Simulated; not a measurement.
The system is KNiF3, space group Pm-3m.

Symmetry: Pm-3m, No. 221, cubic system. The conventional cell has a = 4.000 Å, b = 4.000 Å, c = 4.000 Å, α = 90.00°, β = 90.00°, γ = 90.00°. Nearest to K lie 12 F at 2.83 Å. Ni has 6 F at 2.00 Å nearest. F has 2 Ni at 2.00 Å and 4 K at 2.83 Å nearest. Farther neighbours and most contacts between anions are not listed.

```cif
data_structure
_symmetry_space_group_name_H-M 'P 1'
_symmetry_Int_Tables_number 1
_cell_length_a 4.0000
_cell_length_b 4.0000
_cell_length_c 4.0000
_cell_angle_alpha 90.000
_cell_angle_beta 90.000
_cell_angle_gamma 90.000
_cell_volume 64.00
loop_
_atom_site_label
_atom_site_type_symbol
_atom_site_fract_x
_atom_site_fract_y
_atom_site_fract_z
_atom_site_occupancy
K1 K 0.00000 0.00000 0.00000 1
Ni2 Ni 0.50000 0.50000 0.50000 1
F3 F 0.50000 0.50000 0.00000 1
F4 F 0.00000 0.50000 0.50000 1
F5 F 0.50000 0.00000 0.50000 1
```

Computed with an electronic-structure code: PBE with U = 6 eV on Ni d; plane-wave spin-polarised DFT, collinear, PAW, self-consistent single point; PAW set soft_1. Run with cutoff 420 eV, 6×6×6 k-mesh, Fermi-Dirac occupations, smearing width 0.05 eV, initial order ferro +, supercell matrix ([1, 0, 0], [0, 1, 0], [0, 0, 1]), start orbitals atoms, PAW set soft 1, starting moments 0 2 0 0 0 μB. The run is spin-polarised. Functional: PBE with U = 6 eV on Ni d. The cell is a database entry; whether it is the phase that this substance takes at low temperature was not checked, so the results belong to this structure alone.

The database entry behind the starting cell differs from later determinations by our own check (about 0.35 % short), so it need not match the best structure at ambient conditions.

Q: Give the site moment at this level of theory.

The site moments add up to 1.91 μB, near the cell's 2.00 μB; the rest lies between the atoms. Symmetry leaves 3 kinds of site among the 5 atoms, and equivalent atoms carry values of equal size. Of the site moment by atom, the largest in size is 1.76 μB, on Ni2.

Site moment by atom:

| atom | site moment (μB) |
| --- | --- |
| K1 | 0.00 |
| Ni2 | 1.76 |
| F3 | 0.05 |
| F4 | 0.05 |
| F5 | 0.05 |

Run time: 2.5 s on 4 threads of Intel Xeon Platinum 8581C at 2.10GHz (Emerald Rapids), shared host (SCF, PBE+U, spin-polarised, KNiF3, 5 atoms, k-mesh 6×6×6, cutoff 420 eV).

[Logs and program files are shortened in this print: banners, set-up blocks, solver, clock and traceback lines can be left out without a mark of their own.]

[Logs are printed without paths, hosts, clocks, repeated set-up lines and the standing remarks that a program may print on its own settings, such as how far it seeks lower states.]

[Hosts, paths, dates, database ids (printed as entryN), source tags and the programs' standing remarks are cut or masked in the printed files.]

[Where a cell is said to come from a database of computed structures, the database is the Materials Project.]
